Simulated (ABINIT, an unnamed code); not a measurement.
# Sn (I4_1/amd): phonons and their coupling to the electrons, part 5 of 6

Wanted: the coupling constant λ of Sn (I4_1/amd) at ambient pressure.

ABINIT 10.8.3; DFT PBE, scalar-relativistic, plane waves, PseudoDojo norm-conserving pseudopotentials.

So far, electron-phonon coupling constant: step 10 (coupling on the Fermi surface) 1.14. Also logarithmic mean frequency weighted by the coupling (K): step 10 80.2. The relaxed cell has a = 5.977, c = 3.190 Å (conventional setting).

## Step 11: Electron-phonon sums

The same sum with Gaussians of 0.14 eV shows how far λ hangs on the way of summing.

Contents of eph.abi:

```
# electron-phonon driver
optdriver 7
eph_task 1
getwfk_filepath "nscfo_WFK"
getddb_filepath "all_DDB"
getdvdb_filepath "all_DVDB"
ddb_ngqpt 2 2 2
eph_intmeth 1
eph_fsmear 0.005
eph_fsewin 0.15
symdynmat 0
dipdip 0
dipquad 0
quadquad 0
ph_ngqpt 12 12 12
ph_nqshift 1
ph_qshift 0.0 0.0 0.0
ph_intmeth 1
ph_smear 3.0 meV
ph_ndivsm 8
ph_nqpath 5
ph_qpath 
    0.0 0.0 0.0
    0.0 0.0 0.5
    -0.5 0.5 0.5
    0.0 0.0 0.0
    0.32122599 0.32122599 -0.32122599
prtphdos 0

# basis, mesh and filling
ecut 32.0
ngkpt 20 20 20
nshiftk 1
shiftk 0.0 0.0 0.0
istwfk *1
occopt 7
tsmear 0.01
nband 21
nstep 100
diemac 1000000.0
prtebands 0
prtgsr 0

# cell and atoms
acell 3*1.0 Angstrom
rprim 
    -2.988549811 2.988549811 1.595180133
    2.988549811 -2.988549811 1.595180133
    2.988549811 2.988549811 -1.595180133
ntypat 1
znucl 50
natom 2
typat 1 1
xred 
    0.75 0.25 0.5
    0.0 0.0 0.0
pp_dirpath "./pseudo"
pseudos "Sn.upf"
```

Launch:

```console
> OMP_NUM_THREADS=1 mpirun -n 16 abinit eph.abi > eph.log
```

eph.abo, the main output file:

```text
[banners, grids, parts of the stress and lines that vanish by symmetry left out]
- input  file    -> eph.abi
- output file    -> eph.abo
- root for input  files -> ephi
- root for output files -> epho

 Symmetries : space group I4_1/a m d (#141); Bravais tI (body-center tetrag.)
================================================================================
 Values of the parameters that define the memory need of the present run
     intxc =       0    ionmov =       0      iscf =       7    lmnmax =       6
     lnmax =       6     mgfft =      45  mpssoang =       3    mqgrid =    3001
     natom =       2  nloc_mem =       1    nspden =       1   nspinor =       1
    nsppol =       1      nsym =      16    n1xccc =    2501    ntypat =       1
    occopt =       7   xclevel =       2
-    mband =          21        mffmem =           1         mkmem =          41
       mpw =        3370          nfft =       91125          nkpt =         641
================================================================================
================================================================================

--------------------------------------------------------------------------------
------------- Echo of variables that govern the present computation ------------
--------------------------------------------------------------------------------
-
- outvars: echo of selected default values
-   iomode0 =  0 , fftalg0 =312 , wfoptalg0 =  0
-
- outvars: echo of global parameters not present in the input file
-  max_nthreads =    1
-
 -outvars: echo values of preprocessed input variables --------
            acell      1.8897261259E+00  1.8897261259E+00  1.8897261259E+00 Bohr
              amu      1.18710000E+02
        ddb_ngqpt        2    2    2
           dipdip           0
          dipquad           0
             ecut      3.20000000E+01 Hartree
       eph_fsewin      1.50000000E-01 Hartree
       eph_fsmear      5.00000000E-03 Hartree
      eph_intmeth           1
-          fftalg         312
           istwfk        1    0    0    0    0    0    0    0    0    0
                         1    0    0    0    0    0    0    0    0    0
                         0    0    0    0    0    0    0    0    0    0
                         0    0    0    0    0    0    0    0    0    0
                         0    0    0    0    0    0    0    0    0    0
                       outvar_i_n : Printing only first  50 k-points.
              ixc     -101130
              kpt      0.00000000E+00  0.00000000E+00  0.00000000E+00
                       5.00000000E-02  0.00000000E+00  0.00000000E+00
                       1.00000000E-01  0.00000000E+00  0.00000000E+00
                       1.50000000E-01  0.00000000E+00  0.00000000E+00
                       [...]
                       outvar_i_n : Printing only first  50 k-points.
         kptrlatt       20    0    0      0   20    0      0    0   20
          kptrlen      1.20578143E+02
P           mkmem          41
            natom           2
            nband          21
            ngfft          45      45      45
             nkpt         641
            nstep         100
             nsym          16
           ntypat           1
              occ      2.000000  2.000000  2.000000  2.000000  2.000000  2.000000
                       2.000000  2.000000  2.000000  2.000000  2.000000  2.000000
                       2.000000  2.000000  0.000000  0.000000  0.000000  0.000000
                       0.000000  0.000000  0.000000
                       [...]
                       prtocc : prtvol=0, do not print more k-points.
           occopt           7
        optdriver           7
       ph_intmeth        1
        ph_ndivsm           8
         ph_ngqpt       12   12   12
        ph_nqpath           5
         ph_smear      1.10247967E-04 Hartree
        prtebands           0
           prtgsr           0
         prtphdos           0
         quadquad           0
            rprim     -2.9885498110E+00  2.9885498110E+00  1.5951801330E+00
                       2.9885498110E+00 -2.9885498110E+00  1.5951801330E+00
                       2.9885498110E+00  2.9885498110E+00 -1.5951801330E+00
          spgroup         141
        symdynmat        0
           symrel      1  0  0   0  1  0   0  0  1      -1  0  0   0 -1  0   0  0 -1
                       0  0  1  -1 -1 -1   1  0  0       0  0 -1   1  1  1  -1  0  0
                       0  1  0   1  0  0  -1 -1 -1       0 -1  0  -1  0  0   1  1  1
                      -1 -1 -1   0  0  1   0  1  0       1  1  1   0  0 -1   0 -1  0
                       [...]
            tnons      0.0000000  0.0000000  0.0000000    -0.2500000  0.2500000  0.5000000
                      -0.2500000  0.2500000  0.5000000     0.0000000  0.0000000  0.0000000
                       0.0000000  0.0000000  0.0000000    -0.2500000  0.2500000  0.5000000
                      -0.2500000  0.2500000  0.5000000     0.0000000  0.0000000  0.0000000
                       [...]
            typat      1  1
              wtk        0.00013    0.00100    0.00100    0.00100    0.00100    0.00100
                         0.00100    0.00100    0.00100    0.00100    0.00050    0.00100
                         0.00200    0.00200    0.00200    0.00200    0.00200    0.00200
                         0.00200    0.00200    0.00200    0.00200    0.00200    0.00200
                       [...]
                       outvars : Printing only first  50 k-points.
           xangst      0.0000000000E+00  2.9885498110E+00  7.9759006650E-01
                       0.0000000000E+00  0.0000000000E+00  0.0000000000E+00
            xcart      0.0000000000E+00  5.6475406564E+00  1.5072267864E+00
                       0.0000000000E+00  0.0000000000E+00  0.0000000000E+00
             xred      7.5000000000E-01  2.5000000000E-01  5.0000000000E-01
                       0.0000000000E+00  0.0000000000E+00  0.0000000000E+00
            znucl       50.00000

================================================================================

 chkinp: Checking input parameters for consistency.

================================================================================
== DATASET  1 ==================================================================
-   mpi_nproc: 16, omp_nthreads: 1 (-1 if OMP is not activated)

--- !DatasetInfo
iteration_state: {dtset: 1, }
dimensions: {natom: 2, nkpt: 641, mband: 21, nsppol: 1, nspinor: 1, nspden: 1, mpw: 3370, }
cutoff_energies: {ecut:  32.0, pawecutdg:  -1.0, }
electrons: {nelect:   2.80000000E+01, charge:   0.00000000E+00, occopt:   7.00000000E+00, tsmear:   1.00000000E-02, }
meta: {optdriver: 7, eph_task: 1, }
...

 mkfilename: getwfk from: nscfo_WFK

 mkfilename: getddb from: all_DDB

 mkfilename: getdvdb from: all_DVDB

- Reading GS states from WFK file: nscfo_WFK
- Reading DDB from file: all_DDB
- Reading DVDB from file: all_DVDB

  ==== Info on the Cryst% object ====
 Real(R)+Recip(G) space primitive vectors, cartesian coordinates (Bohr,Bohr^-1):
 R(1)= -5.6475407  5.6475407  3.0144536  G(1)=  0.0000000  0.0885341  0.1658675
 R(2)=  5.6475407 -5.6475407  3.0144536  G(2)=  0.0885341  0.0000000  0.1658675
 R(3)=  5.6475407  5.6475407 -3.0144536  G(3)=  0.0885341  0.0885341  0.0000000
 Unit cell volume ucvol=  3.8458056E+02 bohr^3
 Angles (23,13,12)=  9.71628357E+01  9.71628357E+01  1.38644168E+02 degrees
 Time-reversal symmetry is present
 Reduced atomic positions [iatom, xred, symbol]:
    1)    0.7500000  0.2500000  0.5000000  Sn
    2)    0.0000000  0.0000000  0.0000000  Sn

 DDB file with 4 blocks has been read.
- Cannot find dielectric tensor and Born effective charges in DDB file: all_DDB
 Values initialized with zeros.
- Cannot find quadrupole tensor in DDB file: all_DDB
 Values initialized with zeros.
       Homogeneous q point set in the B.Z.
 Grid q points  :        8
  1)   0.00000000E+00  0.00000000E+00  0.00000000E+00
  2)   5.00000000E-01  0.00000000E+00  0.00000000E+00
  3)   0.00000000E+00  5.00000000E-01  0.00000000E+00
  4)   5.00000000E-01  5.00000000E-01  0.00000000E+00
  5)   0.00000000E+00  0.00000000E+00  5.00000000E-01
  6)   5.00000000E-01  0.00000000E+00  5.00000000E-01
  7)   0.00000000E+00  5.00000000E-01  5.00000000E-01
  8)   5.00000000E-01  5.00000000E-01  5.00000000E-01

 The interatomic forces have been obtained

--- Pseudopotential description ------------------------------------------------
- pspini: atom type   1  psp file is ./pseudo/Sn.upf

   1.82845397E+03                                ecore*ucvol(ha*bohr**3)
--------------------------------------------------------------------------------

 Linear tetrahedron method.
 Mesh step:  10.0 (meV) with npts: 3781
 From emin: -17.5 to emax:  20.3 (eV)
 Number of k-points in the IBZ: 641
 Fermi level:   5.68121389E+00 (eV)
 Total electron DOS at Fermi level in states/eV:   1.00192908E+00
 Total number of electrons at eF:   28.0

- Writing electron DOS to file: epho_EDOS

 ==== Fermi surface info ====
 FS integration done with gaussian method and broadening:  0.1 (meV)
 Total number of k-points in the full mesh: 8000
 For spin: 1
    Number of BZ k-points close to the Fermi surface: 7987 [ 99.8 %]
    Maximum number of bands crossing the Fermi level: 7
    min band: 12
    Max band: 18

 q-point =    0.000000E+00    0.000000E+00    0.000000E+00
 Mode number    Frequency (Ha)  Linewidth (Ha)  Lambda(q,n)
    1        0.000000E+00    0.000000E+00    0.000000E+00
    2        0.000000E+00    0.000000E+00    0.000000E+00
    3        0.000000E+00    0.000000E+00    0.000000E+00
    4        1.843558E-04    4.126327E-06    1.417466E+00
    5        5.304408E-04    5.802765E-06    2.407818E-01
    6        5.304408E-04    5.802766E-06    2.407819E-01

 q-point =    5.000000E-01    0.000000E+00    0.000000E+00
 Mode number    Frequency (Ha)  Linewidth (Ha)  Lambda(q,n)
    1        1.457507E-04    4.157693E-07    2.285039E-01
    2        3.119766E-04    1.177180E-06    1.412087E-01
    3        3.250579E-04    1.062080E-06    1.173541E-01
    4        4.699972E-04    1.476763E-06    7.805176E-02
    5        5.060810E-04    1.318356E-06    6.009731E-02
    6        5.274292E-04    1.841959E-06    7.730613E-02

 q-point =    5.000000E-01    5.000000E-01    0.000000E+00
 Mode number    Frequency (Ha)  Linewidth (Ha)  Lambda(q,n)
    1        1.270861E-04    2.839015E-07    2.052269E-01
    2        1.270861E-04    2.839015E-07    2.052269E-01
[...]
6        4.505349E-04    1.823620E-06    1.048914E-01

 q-point =    5.000000E-01    5.000000E-01    5.000000E-01
 Mode number    Frequency (Ha)  Linewidth (Ha)  Lambda(q,n)
    1        9.254337E-05    2.047362E-07    2.791042E-01
    2        9.254337E-05    2.047361E-07    2.791042E-01
    3        1.751823E-04    7.794008E-07    2.965125E-01
    4        1.751823E-04    7.794009E-07    2.965125E-01
    5        5.832871E-04    7.570975E-06    2.598063E-01
    6        5.832871E-04    7.570968E-06    2.598060E-01

 lambda=   0.9756

== END DATASET(S) ==============================================================
================================================================================

 -outvars: echo values of variables after computation
            acell      1.8897261259E+00  1.8897261259E+00  1.8897261259E+00 Bohr
           etotal      0.0000000000E+00
            fcart      0.0000000000E+00  0.0000000000E+00  0.0000000000E+00
           strten      0.0000000000E+00  0.0000000000E+00  0.0000000000E+00
================================================================================
```

Numbers from this step:

* electron-phonon coupling constant: 0.9756
* logarithmic mean frequency weighted by the coupling: 76.5 K

Couplings of single modes at the solved wavevectors; frequencies and widths converted from Hartree. Mode couplings:

| q (fractions) | mode | frequency (cm⁻¹) | lambda | linewidth (GHz) |
| --- | --- | --- | --- | --- |
| 0 0 0 | 4 | 40.5 | 1.417 | 27.15 |
| 0 0 0 | 5 | 116.4 | 0.2408 | 38.18 |
| 0 0 0 | 6 | 116.4 | 0.2408 | 38.18 |
| 0.5 0 0 | 1 | 32 | 0.2285 | 2.74 |
| 0.5 0 0 | 2 | 68.5 | 0.1412 | 7.75 |
| 0.5 0 0 | 3 | 71.3 | 0.1174 | 6.99 |
| 0.5 0 0 | 4 | 103.2 | 0.0781 | 9.72 |
| 0.5 0 0 | 5 | 111.1 | 0.0601 | 8.67 |
| 0.5 0 0 | 6 | 115.8 | 0.0773 | 12.12 |
| 0.5 0.5 0 | 1 | 27.9 | 0.2052 | 1.87 |
| 0.5 0.5 0 | 2 | 27.9 | 0.2052 | 1.87 |
| 0.5 0.5 0 | 3 | 94.7 | 0.046 | 4.83 |
| 0.5 0.5 0 | 4 | 94.7 | 0.046 | 4.83 |
| 0.5 0.5 0 | 5 | 98.9 | 0.1049 | 12 |
| 0.5 0.5 0 | 6 | 98.9 | 0.1049 | 12 |
| 0.5 0.5 0.5 | 1 | 20.3 | 0.2791 | 1.35 |
| 0.5 0.5 0.5 | 2 | 20.3 | 0.2791 | 1.35 |
| 0.5 0.5 0.5 | 3 | 38.4 | 0.2965 | 5.13 |
| 0.5 0.5 0.5 | 4 | 38.4 | 0.2965 | 5.13 |
| 0.5 0.5 0.5 | 5 | 128 | 0.2598 | 49.81 |
| 0.5 0.5 0.5 | 6 | 128 | 0.2598 | 49.81 |

The run also writes an interpolated α²F; it is smeared by 3 meV, which distorts soft spectra, and is not used here.

λ sums to 0.98 on the q mesh, where the acoustic modes at Γ count as zero, against 1.1 by tetrahedra; the strongest single coupling, 1.4, is that of mode 4 at q = (0 0 0).

## Step 12: Coupling on the Fermi surface

The same sum with Gaussians of 0.27 eV shows how far λ hangs on the way of summing.

eph.abi, as its differences from that of step 11:

```diff
@@ -8,3 +8,3 @@
 eph_intmeth 1
-eph_fsmear 0.005
+eph_fsmear 0.01
 eph_fsewin 0.15
```

eph.abo, the main output file:

```text
[banners, grids, parts of the stress and lines that vanish by symmetry left out]
- input  file    -> eph.abi
- output file    -> eph.abo
- root for input  files -> ephi
[...]
Symmetries : space group I4_1/a m d (#141); Bravais tI (body-center tetrag.)
[...]
mpw =        3370          nfft =       91125          nkpt =         641
[...]
== DATASET  1 ==================================================================
[...]
cutoff_energies: {ecut:  32.0, pawecutdg:  -1.0, }
[...]
Total number of k-points in the full mesh: 8000
[...]
lambda=   0.9054
[...]
fcart      0.0000000000E+00  0.0000000000E+00  0.0000000000E+00
           strten      0.0000000000E+00  0.0000000000E+00  0.0000000000E+00
================================================================================

[key lines of the parts left out:]
Fermi level:   5.68121389E+00 (eV)
```

Numbers from this step:

```
electron-phonon coupling constant                   : 0.9054
logarithmic mean frequency weighted by the coupling : 78.6 K
```

Couplings of single modes at the solved wavevectors; frequencies and widths converted from Hartree. Mode couplings:

| q (fractions) | mode | frequency (cm⁻¹) | lambda | linewidth (GHz) |
| --- | --- | --- | --- | --- |
| 0 0 0 | 4 | 40.5 | 0.743 | 14.23 |
| 0 0 0 | 5 | 116.4 | 0.1545 | 24.5 |
| 0 0 0 | 6 | 116.4 | 0.1545 | 24.5 |
| 0.5 0 0 | 1 | 32 | 0.2233 | 2.67 |
| 0.5 0 0 | 2 | 68.5 | 0.1821 | 9.99 |
| 0.5 0 0 | 3 | 71.3 | 0.1525 | 9.08 |
| 0.5 0 0 | 4 | 103.2 | 0.127 | 15.81 |
| 0.5 0 0 | 5 | 111.1 | 0.084 | 12.13 |
| 0.5 0 0 | 6 | 115.8 | 0.0781 | 12.24 |
| 0.5 0.5 0 | 1 | 27.9 | 0.1971 | 1.79 |
| 0.5 0.5 0 | 2 | 27.9 | 0.1971 | 1.79 |
| 0.5 0.5 0 | 3 | 94.7 | 0.0453 | 4.76 |
| 0.5 0.5 0 | 4 | 94.7 | 0.0453 | 4.76 |
| 0.5 0.5 0 | 5 | 98.9 | 0.0982 | 11.24 |
| 0.5 0.5 0 | 6 | 98.9 | 0.0982 | 11.24 |
| 0.5 0.5 0.5 | 1 | 20.3 | 0.2808 | 1.36 |
| 0.5 0.5 0.5 | 2 | 20.3 | 0.2808 | 1.36 |
| 0.5 0.5 0.5 | 3 | 38.4 | 0.2717 | 4.7 |
| 0.5 0.5 0.5 | 4 | 38.4 | 0.2717 | 4.7 |
| 0.5 0.5 0.5 | 5 | 128 | 0.1679 | 32.19 |
| 0.5 0.5 0.5 | 6 | 128 | 0.1679 | 32.19 |

The run also writes an interpolated α²F; it is smeared by 3 meV, which distorts soft spectra, and is not used here.

λ sums to 0.91 on the q mesh, where the acoustic modes at Γ count as zero, against 1.1 by tetrahedra; the strongest single coupling, 0.74, is that of mode 4 at q = (0 0 0).

## Step 13: The ways of summing compared

On a dense enough mesh, tetrahedra and narrow Gaussians give the same coupling.

λ by way of summing:

| Fermi-surface sums | lambda (q mesh) | ω_log (K) |
| --- | --- | --- |
| tetrahedra | 1.142 | 80.2 |
| Gaussian 0.005 Ha | 0.9756 | 76.5 |
| Gaussian 0.01 Ha | 0.9054 | 78.6 |

An estimate of Tc was made after this but is left out: it hangs exponentially on λ, which these sums or this cell don't settle.

On the q mesh λ spans 0.91 to 1.1, the two Gaussian sums agreeing with each other and not with the tetrahedra, so it is not settled.

(Continued in part 6 of 6.)

[Host names and launcher messages were left out of these logs when they were recorded.]

[Logs are printed without paths, hosts, clocks, repeated set-up lines and the standing remarks that a program may print on its own settings, such as how far it seeks lower states.]

[Hosts, paths, dates, database ids (printed as entryN), source tags and the programs' standing remarks are cut or masked in the printed files.]
